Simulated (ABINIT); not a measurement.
# A GW run on TlSe (I4/mcm) in ABINIT, with inputs changed

What do changed inputs do to GW on TlSe (I4/mcm)?

Calculated with ABINIT 10.8.3; LDA and many-body steps on it, plane waves.

### Step 1. The starting structure

It takes space group I4/mcm (No. 140, tetragonal). The conventional cell has a = 8.020 Å, b = 8.020 Å, c = 6.971 Å, α = 90.00°, β = 90.00°, γ = 90.00°. Tl has 8 Se at 3.43 Å and 2 Tl at 3.49 Å nearest. Tl has 4 Se at 2.67 Å nearest. Nearest to Se lie 6 Tl at 2.67 to 3.43 Å. Farther neighbours and most contacts between anions are not listed.

The cell and positions come from the Crystallography Open Database and are kept as given unless a step says otherwise. Spin-orbit coupling is left out unless a step names it.

### Step 2. Screening, 2×2×2 mesh, 228 bands, screening to 108.8 eV

This step: ABINIT 10.8.3; RPA screening on LDA, plane waves, norm-conserving pseudopotentials.

The RPA dielectric matrix is built and inverted for each q.

run.abi

```
acell 3*1.0 Angstrom
rprim 
  -4.010000000000 4.010000000000 3.485500000000
  4.010000000000 -4.010000000000 3.485500000000
  4.010000000000 4.010000000000 -3.485500000000
ntypat 2
znucl 81 34
natom 8
typat 1 1 1 1 2 2 2 2
xred 
  0.250000000000 0.250000000000 0.000000000000
  0.750000000000 0.750000000000 0.000000000000
  0.750000000000 0.250000000000 0.500000000000
  0.250000000000 0.750000000000 0.500000000000
  0.678400000000 0.178400000000 0.856800000000
  0.178400000000 0.321600000000 0.500000000000
  0.321600000000 0.821600000000 0.143200000000
  0.821600000000 0.678400000000 0.500000000000
pp_dirpath "pseudos"
pseudos "Tl.upf, Se.upf"
ecut 48
ngkpt 2 2 2
nshiftk 1
shiftk 0 0 0
kptopt 1
chksymbreak 0
istwfk *1
occopt 1
irdwfk 1
optdriver 3
nband 228
ecuteps 4
inclvkb 2
awtr 1
symchi 1
indata_prefix "in"
outdata_prefix "out"
tmpdata_prefix "tmp"
```

Started as:

```
$ OMP_NUM_THREADS=1 mpirun -n 16 abinit run.abi > log
```

The log of the run:

```text
.Version 10.8.3 of ABINIT. v10.8.2 released Aug 2026.

 Symmetries : space group I4/m c m (#140); Bravais tI (body-center tetrag.)
[... echo of the input left out ...]
== DATASET  1 ==================================================================
-   mpi_nproc: 16, omp_nthreads: 1 (-1 if OMP is not activated)

--- !DatasetInfo
iteration_state: {dtset: 1, }
dimensions: {natom: 8, nkpt: 4, mband: 228, nsppol: 1, nspinor: 1, nspden: 1, mpw: 24073, }
cutoff_energies: {ecut:  48.0, pawecutdg:  -1.0, }
electrons: {nelect:   1.80000000E+02, charge:   0.00000000E+00, occopt:   1.00000000E+00, tsmear:   1.00000000E-02, }

 SCREENING: Calculation of the susceptibility and dielectric matrices

 Based on a program developped by R.W. Godby, V. Olevano, G. Onida, and L. Reining.
 Incorporated in ABINIT by V. Olevano, G.-M. Rignanese, and M. Torrent.
.Using double precision arithmetic ; gwpc =  8

[... cell and pseudopotentials left out ...]
--------------------------------------------------------------------------------

 ==== K-mesh for the wavefunctions ====
 Number of points in the irreducible wedge :     4
[... list of points left out ...]
 Together with 16 symmetry operations and time-reversal symmetry
 yields     8 points in the full Brillouin Zone.

 ==== Q-mesh for the screening function ====
 Number of points in the irreducible wedge :     4
[... list of points left out ...]
 Together with 16 symmetry operations and time-reversal symmetry
 yields     8 points in the full Brillouin Zone.

 setmesh: FFT mesh size selected  =    54x   54x   54
          total number of points  =       157464

 vcoul_init : cutoff-mode = AUXILIARY_FUNCTION
 q-points for optical limit:   1
     1)      0.000010    0.000020    0.000030

- screening: taking advantage of time-reversal symmetry
- Maximum band index for partially occupied states nbvw = 90
- Remaining bands to be divided among processors   nbcw = 138
- Number of bands treated by each node ~8

 Number of electrons calculated from density =  180.0000; Expected =  180.0000
 average of density, n =  0.118977
 r_s =    1.2613
 omega_plasma =   33.2726 [eV]

 calculating chi0 at frequencies [eV] :
  1    0.000000E+00    0.000000E+00
  2    0.000000E+00    3.327259E+01

--------------------------------------------------------------------------------
  q-point number  1        q = ( 0.000000, 0.000000, 0.000000) [r.l.u.]
--------------------------------------------------------------------------------
[... chi0 elements left out ...]
 For q-point:  0.000010 0.000020 0.000030
  dielectric constant =  11.0642
  dielectric constant without local fields =  12.9645

  Average fulfillment of the sum rule on Im[epsilon] for q-point    1 :     33.91  [%]
[... wings left out ...]
  q-point number  2        q = ( 0.500000, 0.000000, 0.000000) [r.l.u.]
--------------------------------------------------------------------------------
[... chi0 elements left out ...]
  Average fulfillment of the sum rule on Im[epsilon] for q-point    2 :     37.29  [%]

 [... 2 further q-points ...]
```

Wall time 4.9 min (16 MPI ranks of Arm Neoverse N1, shared host); peak memory 22 GiB; 78 min of CPU time.

This step gave:

- ε∞ with local fields, on this mesh, along the program's q direction: 11.06
- the same without local fields: 12.96
- plasma frequency: 33.27 eV
- plane waves in the screening matrix: 585

Local fields lower ε∞ by 15 %. On a Γ-centred mesh this coarse the value itself is usually too large, while a short band sum pulls it down.

### Step 3. Base

The self-energy is evaluated for the states that the input lists, and the levels follow from it, in one-shot runs by the linearised quasiparticle equation.

This step: G0W0 on LDA, plane waves, norm-conserving pseudopotentials.

Edit run.abi of step 2 so:

```diff
@@ -29,8 +29,17 @@
 irdwfk 1
-optdriver 3
+optdriver 4
 nband 228
+gwcalctyp 0
+ecutsigx 48
+symsigma 1
+nkptgw 2
+kptgw 
+  0.5000000000 0.5000000000 0.5000000000
+  0.0000000000 0.0000000000 0.0000000000
+bdgw 
+  89 92
+  89 92
 ecuteps 4
-inclvkb 2
-awtr 1
-symchi 1
+irdscr 1
+ppmodel 1
 indata_prefix "in"
```

The log of the run:

```text
.Version 10.8.3 of ABINIT. v10.8.2 released Aug 2026.

 Symmetries : space group I4/m c m (#140); Bravais tI (body-center tetrag.)
[... echo of the input left out ...]
== DATASET  1 ==================================================================
-   mpi_nproc: 16, omp_nthreads: 1 (-1 if OMP is not activated)

--- !DatasetInfo
iteration_state: {dtset: 1, }
dimensions: {natom: 8, nkpt: 4, mband: 228, nsppol: 1, nspinor: 1, nspden: 1, mpw: 24073, }
cutoff_energies: {ecut:  48.0, pawecutdg:  -1.0, }
electrons: {nelect:   1.80000000E+02, charge:   0.00000000E+00, occopt:   1.00000000E+00, tsmear:   1.00000000E-02, }

 SIGMA: Calculation of the GW corrections

 Based on a program developped by R.W. Godby, V. Olevano, G. Onida, and L. Reining.
 Incorporated in ABINIT by V. Olevano, G.-M. Rignanese, and M. Torrent.
.Using double precision arithmetic ; gwpc =  8

[... cell and pseudopotentials left out ...]
--------------------------------------------------------------------------------

 ==== K-mesh for the wavefunctions ====
 Number of points in the irreducible wedge :     4
[... list of points left out ...]
 Together with 16 symmetry operations and time-reversal symmetry
 yields     8 points in the full Brillouin Zone.

 ==== Q-mesh for screening function ====
 Number of points in the irreducible wedge :     4
[... list of points left out ...]
 Together with 16 symmetry operations and time-reversal symmetry
 yields     8 points in the full Brillouin Zone.

 vcoul_init : cutoff-mode = AUXILIARY_FUNCTION
 q-points for optical limit:   1
     1)      0.000010    0.000020    0.000030
 setmesh: FFT mesh size selected  =    72x   72x   72
          total number of points  =       373248

 Number of electrons calculated from density =  180.0000; Expected =  180.0000
 average of density, n =  0.118977
 r_s =    1.2613
 omega_plasma =   33.2726 [eV]

 === KS Band Gaps ===
  >>>> For spin  1
   Minimum direct gap =   0.4476 [eV], located at k-point      :   0.5000  0.5000  0.5000
   Fundamental gap    =   0.4476 [eV], Top of valence bands at :   0.5000  0.5000  0.5000
                                       Bottom of conduction at :   0.5000  0.5000  0.5000
 SIGMA fundamental parameters:
 PLASMON POLE MODEL  1
 number of plane-waves for SigmaX                24073
 number of plane-waves for SigmaC and W            585
 number of plane-waves for wavefunctions         24073
 number of bands                                   228
 number of independent spin polarizations            1
 number of spinorial components                      1
 number of k-points in IBZ                           4
 number of q-points in IBZ                           4
 number of symmetry operations                      16
 number of k-points in BZ                            8
 number of q-points in BZ                            8
 number of frequencies for dSigma/dE                 9
 frequency step for dSigma/dE [eV]                0.25
 number of omega for Sigma on real axis              0
 max omega for Sigma on real axis  [eV]           0.00
 zcut for avoiding poles [eV]                     0.10

 EPSILON^-1 parameters (SCR file):
 dimension of the eps^-1 matrix on file            585
 dimension of the eps^-1 matrix used               585
 number of plane-waves for wavefunctions         24073
 number of bands                                   228
 number of q-points in IBZ                           4
 number of frequencies                               2
 number of real frequencies                          1
 number of imag frequencies                          1

 matrix elements of self-energy operator (all in [eV])

 Perturbative Calculation

--- !SelfEnergy_ee
iteration_state: {dtset: 1, }
kpoint     : [   0.500,    0.500,    0.500, ]
spin       : 1
KS_gap     :    0.448
QP_gap     :    0.771
Delta_QP_KS:    0.323
data: !SigmaeeData |
     Band     E0 <VxcDFT>   SigX SigC(E0)      Z dSigC/dE  Sig(E)    E-E0       E
       89   5.364 -14.204 -16.189   2.526   0.790  -0.266 -13.777   0.427   5.791
       90   6.393 -14.987 -15.973   1.720   0.803  -0.245 -14.398   0.590   6.983
       91   6.841 -10.718  -6.866  -2.748   0.827  -0.209  -9.805   0.913   7.754
       92   7.595 -14.750 -10.675  -2.451   0.808  -0.238 -13.438   1.312   8.908

--- !SelfEnergy_ee
iteration_state: {dtset: 1, }
kpoint     : [   0.000,    0.000,    0.000, ]
spin       : 1
KS_gap     :    1.943
QP_gap     :    2.717
Delta_QP_KS:    0.775
data: !SigmaeeData |
     Band     E0 <VxcDFT>   SigX SigC(E0)      Z dSigC/dE  Sig(E)    E-E0       E
       89   5.140 -14.744 -15.834   1.828   0.796  -0.256 -14.156   0.588   5.728
       90   5.407 -14.367 -16.266   2.439   0.792  -0.263 -13.939   0.427   5.834
       91   7.350 -14.219 -10.446  -2.287   0.809  -0.236 -13.017   1.202   8.552
       92   8.023 -15.212 -10.948  -2.508   0.800  -0.250 -13.807   1.405   9.428

== END DATASET(S) ==============================================================
================================================================================

 -outvars: echo values of variables after computation  --------
           etotal      0.0000000000E+00
            nband         228
             nkpt           4
          spgroup         140
 [... the other variables as echoed above ...]

 Calculation completed.
```

Wall time 25 s (16 MPI ranks); peak memory 7.9 GiB.

This step gave:

```yaml
g0w0_gap_on_the_points_computed: 0.7710 eV
starting_gap_on_the_mesh: 0.4476 eV
k_of_the_valence_top: 0.5, 0.5, 0.5
k_of_the_conduction_bottom: 0.5, 0.5, 0.5
z_at_the_valence_top: 0.803
z_at_the_conduction_bottom: 0.827
least_direct_g0w0_gap_on_the_computed_points: 0.7710 eV
```

The gap on the mesh goes from 0.45 eV to 0.77 eV, a correction of +0.32 eV.

### Step 4. Scissors in G

Edit run.abi of step 3 so:

```diff
@@ -44,2 +44,3 @@
 ppmodel 1
+mbpt_sciss 0.5 eV
 indata_prefix "in"
```

The log of the run:

```text
.Version 10.8.3 of ABINIT. v10.8.2 released Aug 2026.

 Symmetries : space group I4/m c m (#140); Bravais tI (body-center tetrag.)
[... echo of the input left out ...]
== DATASET  1 ==================================================================
-   mpi_nproc: 16, omp_nthreads: 1 (-1 if OMP is not activated)

--- !DatasetInfo
iteration_state: {dtset: 1, }
dimensions: {natom: 8, nkpt: 4, mband: 228, nsppol: 1, nspinor: 1, nspden: 1, mpw: 24073, }
cutoff_energies: {ecut:  48.0, pawecutdg:  -1.0, }
electrons: {nelect:   1.80000000E+02, charge:   0.00000000E+00, occopt:   1.00000000E+00, tsmear:   1.00000000E-02, }

 SIGMA: Calculation of the GW corrections

 Based on a program developped by R.W. Godby, V. Olevano, G. Onida, and L. Reining.
 Incorporated in ABINIT by V. Olevano, G.-M. Rignanese, and M. Torrent.
.Using double precision arithmetic ; gwpc =  8

[... cell and pseudopotentials left out ...]
--------------------------------------------------------------------------------

 ==== K-mesh for the wavefunctions ====
 Number of points in the irreducible wedge :     4
[... list of points left out ...]
 Together with 16 symmetry operations and time-reversal symmetry
 yields     8 points in the full Brillouin Zone.

 ==== Q-mesh for screening function ====
 Number of points in the irreducible wedge :     4
[... list of points left out ...]
 Together with 16 symmetry operations and time-reversal symmetry
 yields     8 points in the full Brillouin Zone.

 vcoul_init : cutoff-mode = AUXILIARY_FUNCTION
 q-points for optical limit:   1
     1)      0.000010    0.000020    0.000030
 setmesh: FFT mesh size selected  =    72x   72x   72
          total number of points  =       373248

 Number of electrons calculated from density =  180.0000; Expected =  180.0000
[...]
max omega for Sigma on real axis  [eV]           0.00
 zcut for avoiding poles [eV]                     0.10
 scissor energy [eV]                              0.50

 EPSILON^-1 parameters (SCR file):
 dimension of the eps^-1 matrix on file            585
 dimension of the eps^-1 matrix used               585
 number of plane-waves for wavefunctions         24073
 number of bands                                   228
 number of q-points in IBZ                           4
 number of frequencies                               2
 number of real frequencies                          1
 number of imag frequencies                          1

 matrix elements of self-energy operator (all in [eV])

 Perturbative Calculation

--- !SelfEnergy_ee
iteration_state: {dtset: 1, }
kpoint     : [   0.500,    0.500,    0.500, ]
spin       : 1
KS_gap     :    0.448
QP_gap     :    0.812
Delta_QP_KS:    0.364
data: !SigmaeeData |
     Band     E0 <VxcDFT>   SigX SigC(E0)      Z dSigC/dE  Sig(E)    E-E0       E
       89   5.364 -14.204 -16.189   2.554   0.791  -0.264 -13.754   0.450   5.814
       90   6.393 -14.987 -15.973   1.754   0.805  -0.243 -14.370   0.618   7.011
       91   6.841 -10.718  -6.866  -2.770   0.828  -0.208  -9.736   0.982   7.823
[...]
--- !SelfEnergy_ee
iteration_state: {dtset: 1, }
kpoint     : [   0.000,    0.000,    0.000, ]
spin       : 1
KS_gap     :    1.943
QP_gap     :    2.764
Delta_QP_KS:    0.821
data: !SigmaeeData |
     Band     E0 <VxcDFT>   SigX SigC(E0)      Z dSigC/dE  Sig(E)    E-E0       E
[...]
91   7.350 -14.219 -10.446  -2.321   0.811  -0.234 -12.947   1.272   8.622
       92   8.023 -15.212 -10.948  -2.541   0.802  -0.248 -13.732   1.480   9.503

== END DATASET(S) ==============================================================
================================================================================

 -outvars: echo values of variables after computation  --------
           etotal      0.0000000000E+00
            nband         228
             nkpt           4
          spgroup         140
 [... the other variables as echoed above ...]

 Calculation completed.
```

Wall time 26 s (16 MPI ranks); peak memory 7.9 GiB.

Numbers from this step:

```
G0W0 gap on the points computed              : 0.8120 eV
starting gap on the mesh                     : 0.4476 eV
k of the valence top                         : 0.5, 0.5, 0.5
k of the conduction bottom                   : 0.5, 0.5, 0.5
Z at the valence top                         : 0.805
Z at the conduction bottom                   : 0.828
least direct G0W0 gap on the computed points : 0.8120 eV
```

### Step 5. Broadening of the poles

Edit run.abi of step 4 so:

```diff
@@ -44,3 +44,3 @@
 ppmodel 1
-mbpt_sciss 0.5 eV
+zcut 0.01 eV
 indata_prefix "in"
```

The log of the run:

```text
.Version 10.8.3 of ABINIT. v10.8.2 released Aug 2026.

 Symmetries : space group I4/m c m (#140); Bravais tI (body-center tetrag.)
[... echo of the input left out ...]
== DATASET  1 ==================================================================
-   mpi_nproc: 16, omp_nthreads: 1 (-1 if OMP is not activated)

--- !DatasetInfo
iteration_state: {dtset: 1, }
dimensions: {natom: 8, nkpt: 4, mband: 228, nsppol: 1, nspinor: 1, nspden: 1, mpw: 24073, }
cutoff_energies: {ecut:  48.0, pawecutdg:  -1.0, }
[...]
Band     E0 <VxcDFT>   SigX SigC(E0)      Z dSigC/dE  Sig(E)    E-E0       E
[...]
91   7.350 -14.219 -10.446  -2.287   0.809  -0.237 -13.017   1.202   8.552
       92   8.023 -15.212 -10.948  -2.508   0.800  -0.251 -13.807   1.405   9.428

== END DATASET(S) ==============================================================
================================================================================

 -outvars: echo values of variables after computation  --------
           etotal      0.0000000000E+00
            nband         228
             nkpt           4
          spgroup         140
 [... the other variables as echoed above ...]

 Calculation completed.
```

Wall time 26 s (16 MPI ranks); peak memory 7.8 GiB; 6.9 min of CPU time.

Numbers from this step:

| Item | Value |
| --- | --- |
| G0W0 gap on the points computed | 0.7710 eV |
| starting gap on the mesh | 0.4476 eV |
| k of the valence top | 0.5, 0.5, 0.5 |
| k of the conduction bottom | 0.5, 0.5, 0.5 |
| least direct G0W0 gap on the computed points | 0.7710 eV |

Against G0W0 in ABINIT (2×2×2 mesh, 228 bands, screening to 108.8 eV, Godby-Needs plasmon pole), the gap moves by +0.000 eV.

(Continued in part 2 of 3.)

[Paths, hosts, dates, memory and timing lines, banners, echoed tables and standing remarks are left out of the program output.]

[Logs are printed without paths, hosts, clocks, repeated set-up lines and the standing remarks that a program may print on its own settings, such as how far it seeks lower states.]

[Runs of the session that timed out or met a known fault of the program may be left out.]

[Hosts, paths, dates, database ids (printed as entryN), source tags and the programs' standing remarks are cut or masked in the printed files.]

[G0W0 gaps are taken among the corrected bands and points alone; a level outside them can change the order at an edge.]

[Where the unnamed code stands beside ABINIT at settings called matched, ABINIT's density can come from a denser mesh and the files from another edition; pairs whose starting gaps differed by over 0.03 eV were left out, so agreement reads better than it is.]
